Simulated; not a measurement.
## CaS (Oldhamite, Fm-3m): a volume series of phonon spectra

Wanted: mode Grüneisen parameters of CaS (Oldhamite) and a free-energy fit over volumes.

Experimental results on record:
- heat capacity C_P per formula unit 47.4 J/mol/K near room temperature (given in “High-Throughput Prediction of Finite-Temperature Properties using the Quasi-Harmonic Approximation”, 2016, arXiv:1603.06924)

Calculated with an electronic-structure code; DFT LDA, scalar-relativistic, plane waves, PAW.

The database entry behind the starting cell differs from later determinations by our own check (0.1 to 0.3 % short, probably kX units), so it need not match the best structure at ambient conditions.

### Step 1. Starting point

The structure is cubic, space group Fm-3m (No. 225). Conventional cell: a = 5.686 Å, b = 5.686 Å, c = 5.686 Å, α = 90.00°, β = 90.00°, γ = 90.00°. Nearest to Ca lie 6 S at 2.84 Å. S has 6 Ca at 2.84 Å nearest. Farther neighbours and most contacts between anions are not listed.

As a file:

```cif
data_structure
_symmetry_space_group_name_H-M 'Fm-3m'
_symmetry_Int_Tables_number 225
_cell_length_a 5.6860
_cell_length_b 5.6860
_cell_length_c 5.6860
_cell_angle_alpha 90.000
_cell_angle_beta 90.000
_cell_angle_gamma 90.000
_cell_volume 183.83
loop_
_atom_site_label
_atom_site_type_symbol
_atom_site_symmetry_multiplicity
_atom_site_Wyckoff_symbol
_atom_site_fract_x
_atom_site_fract_y
_atom_site_fract_z
_atom_site_occupancy
Ca1 Ca 4 a 0.00000 0.00000 0.00000 1
S1 S 4 b 0.50000 0.00000 0.00000 1
```

### Step 2. A first coarse run

Before spending time, one coarse run tells the gap and the pressure of the starting cell.

input.yaml

```yaml
crystal:
  lattice:
    - [0.0, 2.843, 2.843]
    - [2.843, 0.0, 2.843]
    - [2.843, 2.843, 0.0]
  atoms:
    - { symbol: Ca, position: [0.0, 0.0, 0.0] }
    - { symbol: S, position: [0.5, 0.5, 0.5] }
kpoints:
  mp_grid: { grid: [6, 6, 6] }
hamiltonian:
  xc: lda
scf:
  occupations: { method: gaussian, width: 0.1 }
output:
  forces: true
  stress: true
  eigenvalues: true
```

Run with:

```sh
> dft run input.yaml --threads 4 --pin off --max-ram 8192MiB --backend cpu --events-out ev --progress --plain --runs-dir out
```

Numbers of over 12 decimals in the logs are rounded to 6 here.

The log of the run:

```text
Engine: dft, aarch64-unknown-linux-gnu
Pseudopotentials: kind: paw
Pseudopotential: Ca, paw, valence charge 10, recommended cutoff 420 eV (normal), Ca.paw
Pseudopotential: S, paw, valence charge 6, recommended cutoff 420 eV (normal), S.paw
Functional definition: SPW92
  exchange = slater_x
  correlation = pw_c
Crystal: 2 atoms, lattice volume = 45.958 Å³
Basis set: ecut = 420 eV, 893 PW (Γ)
Bands: 12, of which v1, the nominal top of the filled ones, is band 8 counted from 1 (7 counted from 0)
Symmetry: 48 space group operations
Space group: Fm-3m (ITA 225), of the structure as read, at distance tolerance 3.6e-5 Å
k-points: 16 of 216
Non-local potential: Ca, projectors of the file, l = 0: 3, l = 1: 2, l = 2: 2
Non-local potential: S, projectors of the file, l = 0: 2, l = 1: 2, l = 2: 2
PAW form: soft (Blöchl's): semilocal exchange-correlation on the pseudo side does not see the compensation charge
PAW frozen core: Ca, regenerated for the run's functional, and the local potential with it (the file was generated under x = pbe(κ = 0.804, μ = 0.219515), c = pbe(β = 0.066725))
PAW frozen core: S, regenerated for the run's functional, and the local potential with it (the file was generated under x = pbe(κ = 0.804, μ = 0.219515), c = pbe(β = 0.066725))
PAW one-centre angular grid: Ca, 110 points (default); XC on 64 Gauss nodes
PAW one-centre angular grid: S, 110 points (default); XC on 64 Gauss nodes
Initial density: superposition of atomic densities (neutral atoms: chi_scale 0, normalization atom), corrected by the library's trained network
Initial wavefunctions: pseudopotential atomic-orbital guess
Functional: x = slater, c = lda
SCF iter   1: F=—  HF=-2646.667740 eV  |F-HF|=—  |Δ(HF+E_count)|=         —  Δρ=5.77e-3  dr2=1.58e-2  ethr=1.77e-3  ⟨swp⟩=6.6  Hψ=1287  notcnv=0
preconditioner: auto → none  [insulator: Δε(μ)=2.050 eV  Ē_g=16.076 eV  σ=0.100 eV  W_gap=1.00  n_scr=14 (ndim 8)  ℏωp=20.5 eV  f_vac=0.000  D(μ)=0.00/eV (n_scr^D=0)  ε∞_Penn≈2.6]
SCF iter   2: F=—  HF=-2646.663451 eV  |F-HF|=—  |Δ(HF+E_count)|=   4.29e-3  Δρ=2.64e-3  dr2=1.53e-3  ethr=9.88e-5  ⟨swp⟩=2.1  Hψ=365  notcnv=0
SCF iter   3: F=—  HF=-2646.663100 eV  |F-HF|=—  |Δ(HF+E_count)|=   3.51e-4  Δρ=1.02e-3  dr2=3.29e-4  ethr=9.54e-6  ⟨swp⟩=2.8  Hψ=291  notcnv=0
SCF iter   4: F=—  HF=-2646.663025 eV  |F-HF|=—  |Δ(HF+E_count)|=   7.49e-5  Δρ=1.40e-4  dr2=6.18e-6  ethr=2.06e-6  ⟨swp⟩=1.9  Hψ=233  notcnv=0
SCF iter   5: F=—  HF=-2646.663025 eV  |F-HF|=—  |Δ(HF+E_count)|=   4.22e-7  Δρ=1.74e-5  dr2=4.43e-8  ethr=3.86e-8  ⟨swp⟩=2.0  Hψ=253  notcnv=0
SCF iter   6: F=-2646.663025 eV  HF=-2646.663025 eV  |F-HF|=1.04e-9  |Δ(HF+E_count)|=   9.61e-9  Δρ=2.20e-6  dr2=1.50e-9  ethr=2.77e-10  ⟨swp⟩=2.0  Hψ=651  notcnv=0
SCF 1 converged in 6 iterations: F = -2646.663025 eV  dr2 = 1.50e-9
  greatest PAW one-centre occupation: 0.996 electrons in one spin orbital (limit 2), on the Ca atom at site 0 (counted from 0), in its partial waves of l = 0
SCF converged after 6 iterations
Free energy (F): -2646.663025 eV
Harris-Foulkes:  -2646.663025 eV  (|F-HF|=1.04e-9)
Internal energy: -2646.663025 eV  (E = F + TS)
E sigma→0 (E₀):  -2646.663025 eV
Fermi energy:    6.859407 eV
--- Per-component energies (eV) ---
  E_band       = -136.125388
  E_kinetic    = 385.766369
  E_local      = -824.803297  (includes V_loc(G=0)·N_el)
  E_nonlocal   = 96.031413
  E_hartree    = 268.863204
  E_xc         = -232.785393
  E_vxc        = -259.455882  (∫ρ·V_xc dr)
  E_paw        = -1385.037590  (= ΣΔE_a)
  E_vpaw       = -71.389770  (= ΣTr[D̂ρ^β])
  E_aug_tail   = -0.000003  (compensation charges beyond the density's cutoff)
  E_ewald      = -955.134092
  E_core_change = 0.436363  (= ΣΔE_core)
  E_smearing   = -0.000000  (= −TS)
  E_closure    = -0.000000  (closes the sum)
  Σ components = -2646.663025   (vs F -2646.663025, Δ=0.00e0)
--- Forces (eV/Å), atoms counted from 1 ---
  atom   1  Ca    -0.00000000     0.00000000     0.00000000
  atom   2  S      0.00000000    -0.00000000    -0.00000000
  max |Σ_I F_I| component: 3.62e-30 eV/Å
--- Stress (GPa, compression-positive) ---
       -3.832144      -0.000000      -0.000000
        0.000000      -3.832144      -0.000000
       -0.000000       0.000000      -3.832144
  P = ⅓ Tr σ = -3.8321 GPa (-38.321 kbar)
--- Band table (eV; the first three rows and the last of 16) ---
  k-point 0: bands = [... 4 lower, -5.5294, 5.7897, 5.7897, 5.7897, 9.6921, 9.7542, 9.7542, 9.7542]
  k-point 1: bands = [... 4 lower, -5.3369, 4.6985, 5.4053, 5.4053, 9.7567, 10.1493, 10.1493, 10.9679]
  k-point 2: bands = [... 4 lower, -4.9185, 3.2158, 4.8267, 4.8267, 10.1245, 11.0899, 11.0899, 12.2894]
  k-point 15: bands = [... 4 lower, -4.7958, 3.6771, 4.3404, 4.3621, 9.2741, 11.5226, 11.5294, 12.1792]
```

Wall time 0.34 s (4 threads of Arm Neoverse V2, shared host); peak memory 0.26 GiB.

This step gave:

```yaml
pressure: -3.832 GPa
gap_on_the_k_mesh: 2.139 eV
volume_per_atom: 22.98 Å³
```

The start is under -3.8 GPa at this level and looks like an insulator or semiconductor on this mesh.

### Step 3. Finding the static equilibrium

Phonons are second derivatives about a minimum, so cell and atoms are relaxed first, inside the symmetry of the start.

input.yaml, the sections that differ from step 2:

```yaml
kpoints:
  mp_grid: { grid: [8, 8, 8] }
scf:
  occupations: { method: gaussian, width: 0.02 }
relax:
  adjacent_minimum: "off"
  f_tol: 0.005
  max_steps: 80
  cell: { stress_tol: 0.05 }
# crystal, hamiltonian, output: as in step 2
```

The log of the run:

```text
[...]
Crystal: 2 atoms, lattice volume = 45.958 Å³
Basis set: ecut = 420 eV, 893 PW (Γ)
Bands: 12, of which v1, the nominal top of the filled ones, is band 8 counted from 1 (7 counted from 0)
Symmetry: 48 space group operations
[...]
k-points: 29 of 512
[...]
SCF iter   1: F=—  HF=-2646.668593 eV  |F-HF|=—  |Δ(HF+E_count)|=         —  Δρ=5.78e-3  dr2=1.58e-2  ethr=1.77e-3  ⟨swp⟩=7.4  Hψ=2483  notcnv=0
[...]
SCF iter   6: F=-2646.663669 eV  HF=-2646.663669 eV  |F-HF|=1.59e-9  |Δ(HF+E_count)|=   1.08e-8  Δρ=2.59e-6  dr2=2.30e-9  ethr=3.24e-10  ⟨swp⟩=2.0  Hψ=1189  notcnv=0
SCF 1 converged in 6 iterations: F = -2646.663669 eV  dr2 = 2.30e-9
[...]
relax step   1: F+E_penalty+E_count = -2646.66366882 eV  Δ(F+E_penalty+E_count) = +0.000e0 eV  max|allowed force component| = 2.843e-30 eV/Å  Δτ_max = 0.0000 Å  P = -3.841 GPa  Ω = 45.958 Å³  (6 SCF iters, dr2 threshold 1.00e-7 eV, accepted)
Crystal: 2 atoms, lattice volume = 41.470 Å³
Basis set: ecut = 420 eV, 869 PW (Γ)
[...]
iter 1 solved again at ethr=5.21e-5 eV; its pass at ethr=3.10e-3 eV (dr2=8.34e-3 eV) is discarded
[...]
SCF iter   5: F=-2646.687251 eV  HF=-2646.687251 eV  |F-HF|=1.68e-8  |Δ(HF+E_count)|=   2.25e-7  Δρ=2.93e-5  dr2=1.04e-7  ethr=1.25e-9  ⟨swp⟩=3.2  Hψ=1422  notcnv=0
SCF 2 converged in 5 iterations: F = -2646.687251 eV  dr2 = 1.04e-7
relax step   2: F+E_penalty+E_count = -2646.68725081 eV  Δ(F+E_penalty+E_count) = -2.358e-2 eV  max|allowed force component| = 2.457e-30 eV/Å  Δτ_max = 0.0000 Å  P = +2.758 GPa  Ω = 41.470 Å³  energy of the carried Pulay correction = +1.836e-4 eV  (5 SCF iters, dr2 threshold 2.00e-7 eV, accepted)
Crystal: 2 atoms, lattice volume = 43.234 Å³
[...]
SCF iter   5: F=-2646.700315 eV  HF=-2646.700315 eV  |F-HF|=2.86e-9  |Δ(HF+E_count)|=   5.23e-8  Δρ=1.28e-5  dr2=2.19e-8  ethr=1.25e-9  ⟨swp⟩=5.0  Hψ=1686  notcnv=0
SCF 3 converged in 5 iterations: F = -2646.700315 eV  dr2 = 2.19e-8
relax step   3: F+E_penalty+E_count = -2646.70031476 eV  Δ(F+E_penalty+E_count) = -1.306e-2 eV  max|allowed force component| = 1.749e-29 eV/Å  Δτ_max = 0.0000 Å  P = -0.265 GPa  Ω = 43.234 Å³  energy of the carried Pulay correction = +1.092e-4 eV  (5 SCF iters, dr2 threshold 2.00e-7 eV, accepted)
[...]
relax step   4: F+E_penalty+E_count = -2646.70046218 eV  Δ(F+E_penalty+E_count) = -1.474e-4 eV  max|allowed force component| = 2.751e-30 eV/Å  Δτ_max = 0.0000 Å  P = -0.015 GPa  Ω = 43.074 Å³  energy of the carried Pulay correction = +1.158e-4 eV  (4 SCF iters, dr2 threshold 1.75e-7 eV, accepted)
[...]
SCF iter   1: F=—  HF=-2646.700363 eV  |F-HF|=—  |Δ(HF+E_count)|=         —  Δρ=3.52e-5  dr2=9.69e-8  ethr=8.64e-7  ⟨swp⟩=2.5  Hψ=3330  notcnv=0
eigensolver tolerance schedule: the retry pair's looser diagonalisation over-reported the residual by 1425.16 of it (diagonalisation noise at 0.66 of the residual, at the tolerance the schedule requests for it); recorded, not acted on — ethr = c·dr2/N_el stays at c = 1.0e-1
[...]
SCF iter   2: F=—  HF=-2646.700361 eV  |F-HF|=—  |Δ(HF+E_count)|=   1.88e-6  Δρ=1.91e-5  dr2=4.78e-8  ethr=6.05e-10  ⟨swp⟩=2.5  Hψ=602  notcnv=0
[...]
SCF iter   6: F=-2646.700361 eV  HF=-2646.700361 eV  |F-HF|=1.82e-12  |Δ(HF+E_count)|=  2.73e-12  Δρ=5.95e-8  dr2=1.60e-12  ethr=1.00e-12  ⟨swp⟩=5.6  Hψ=1303  notcnv=0
SCF 5 converged in 6 iterations: F = -2646.700361 eV  dr2 = 1.60e-12
relax step   5: F+E_penalty+E_count = -2646.70036133 eV  Δ(F+E_penalty+E_count) = +1.009e-4 eV  max|allowed force component| = 1.791e-30 eV/Å  Δτ_max = 0.0000 Å  P = -0.016 GPa  Ω = 43.074 Å³  stress off target by 1.61e-2 GPa  SCF on the basis re-selected at this cell (its energy is not comparable with the rows above)  (6 SCF iters)
basis re-selected at this cell: Δ(F+E_penalty+E_count) = +1.009e-4 eV, ΔP = -0.001 GPa vs the last step (what re-selecting the basis moved, of the pressure what is left beyond the Pulay correction that the steps carried, after the strain that the cell walked since its last selection, with what the two solves' SCF thresholds leave and, on support functions, any second-order correction that the steps lacked; it is no m [...]
SCF converged after 6 iterations
Free energy (F): -2646.700361 eV
[...]
Internal energy: -2646.700361 eV  (E = F + TS)
E sigma→0 (E₀):  -2646.700361 eV
Fermi energy:    7.477211 eV
[...]
--- Stress (GPa, compression-positive) ---
       -0.016114      -0.000000      -0.000000
       -0.000000      -0.016114       0.000000
       -0.000000      -0.000000      -0.016114
  P = ⅓ Tr σ = -0.0161 GPa (-0.161 kbar)
--- Band table (eV; the first three rows and the last of 29) ---
  k-point 0: bands = [... 4 lower, -5.0526, 6.4900, 6.4900, 6.4900, 10.4278, 10.4278, 10.4278, 10.8151]
  k-point 1: bands = [... 4 lower, -4.9213, 5.7553, 6.2195, 6.2195, 10.4700, 10.6813, 10.6813, 11.5943]
  k-point 2: bands = [... 4 lower, -4.5872, 4.4725, 5.7037, 5.7037, 10.6189, 11.3209, 11.3209, 12.7388]
  k-point 28: bands = [... 4 lower, -4.1821, 4.5347, 4.5347, 4.7503, 11.1982, 11.1982, 12.5111, 13.0642]
--- Relaxed structure (4 steps of the walk, 4 accepted, 1 SCFs on fresh bases) ---
  F+E_penalty+E_count = -2646.70036133 eV   max|allowed force component| = 1.791e-30 eV/Å   (the final SCF, on the basis selected at the relaxed cell)
  cell:  # Å, volume = 43.0738 Å³
    - [0, 2.782239, 2.782239]
    - [2.782239, 0, 2.782239]
    - [2.782239, 2.782239, 0]
  atoms:
    - { symbol: Ca, position: [0, 0, 0] }
    - { symbol: S, position: [0.5, 0.5, 0.5] }
```

The job ended after 1.8 s (4 threads; peak memory 0.29 GiB).

The steps of the relaxation:

| step | energy less that of the first step (eV) | largest force component (eV/Å) | pressure (GPa) | volume (Å³) |
| --- | --- | --- | --- | --- |
| 1 | 0.0000 | 0.0000 | -3.84 | 45.96 |
| 2 | -0.0236 | 0.0000 | 2.76 | 41.47 |
| 3 | -0.0366 | 0.0000 | -0.26 | 43.23 |
| 4 | -0.0368 | 0.0000 | -0.02 | 43.07 |
| 5* | -0.0367 | 0.0000 | -0.02 | 43.07 |

Relaxation steps marked * repeat the geometry before them on a plane-wave basis chosen anew for their cell, so energy and pressure can jump there.

The run keeps the 48 symmetry operations that it works with, so distortions that break them were not tested.

| conventional cell, symmetrised | before | after | change |
| --- | --- | --- | --- |
| a (Å) | 5.686 | 5.564 | -2.1 % |
| b (Å) | 5.686 | 5.564 | -2.1 % |
| c (Å) | 5.686 | 5.564 | -2.1 % |
| volume (Å³/atom) | 22.98 | 21.54 | -6.3 % |

The relaxed structure:

```xyz
2
Lattice="0.0000 2.7822 2.7822 2.7822 0.0000 2.7822 2.7822 2.7822 0.0000" Properties=species:S:1:pos:R:3 pbc="T T T"
Ca    0.0000    0.0000    0.0000
S     2.7822    2.7822    2.7822
```

This step gave:

| Property | Result |
| --- | --- |
| pressure | -0.01611 GPa |
| gap on the k-mesh | 1.974 eV |
| volume per atom | 21.54 Å³ |

The relaxation ends with a pressure of -0.02 GPa.

### Step 4. Relaxing to small residual forces and stress

The relaxation is repeated with tighter thresholds on force and stress, since phonons are sensitive to what is left; a change of mesh or smearing in the input moves the cell too.

input.yaml, the sections that differ from step 3:

```yaml
crystal:
  lattice:
    - [0.0, 2.7822386682, 2.7822386682]
    - [2.7822386682, 0.0, 2.7822386682]
    - [2.7822386682, 2.7822386682, 0.0]
  atoms:
    - { symbol: Ca, position: [0.0, 0.0, 0.0] }
    - { symbol: S, position: [0.5, 0.5, 0.5] }
scf:
  occupations: { method: fixed }
relax:
  adjacent_minimum: "off"
  f_tol: 0.001
  max_steps: 60
  cell: { stress_tol: 0.01 }
# kpoints, hamiltonian, output: as in step 3
```

The log of the run:

```text
[...]
Crystal: 2 atoms, lattice volume = 43.074 Å³
Basis set: ecut = 420 eV, 869 PW (Γ)
Bands: 12, of which v1, the nominal top of the filled ones, is band 8 counted from 1 (7 counted from 0)
Symmetry: 48 space group operations
[...]
k-points: 29 of 512
[...]
k-point 28: bands = [... 4 lower, -4.1785, 4.5383, 4.5383, 4.7537, 11.2028, 11.2028, 12.5165, 13.0701]
--- Relaxed structure (2 steps of the walk, 2 accepted, 1 SCFs on fresh bases) ---
[...]
cell:  # Å, volume = 43.0573 Å³
    - [0, 2.781884, 2.781884]
    - [2.781884, 0, 2.781884]
    - [2.781884, 2.781884, 0]
  atoms:
    - { symbol: Ca, position: [0, 0, 0] }
    - { symbol: S, position: [0.500000, 0.500000, 0.500000] }
[key lines of the parts left out:]
SCF converged after 7 iterations
Free energy (F): -2646.700362 eV
Fermi energy:    6.494333 eV
P = ⅓ Tr σ = 0.0097 GPa (0.097 kbar)
```

The job ended after 1 s (4 threads; peak memory 0.29 GiB).

Little changed from the start: no atom moved by 0.005 Å and no cell edge by 0.1 %.

This step gave:

```
pressure          : 0.009720 GPa
gap on the k-mesh : 1.973 eV
volume per atom   : 21.53 Å³
```

The residual pressure is 0.0097 GPa, small enough for phonons.

(Part 1 of 4 ends here.)

[Logs are printed without paths, hosts, clocks, repeated set-up lines and the standing remarks that a program may print on its own settings, such as how far it seeks lower states.]

[Hosts, paths, dates, database ids (printed as entryN), source tags and the programs' standing remarks are cut or masked in the printed files.]

[A step with changed settings may run another functional than the one named; its input shows which.]

[Of the runs on displaced cells, only some may be shown.]
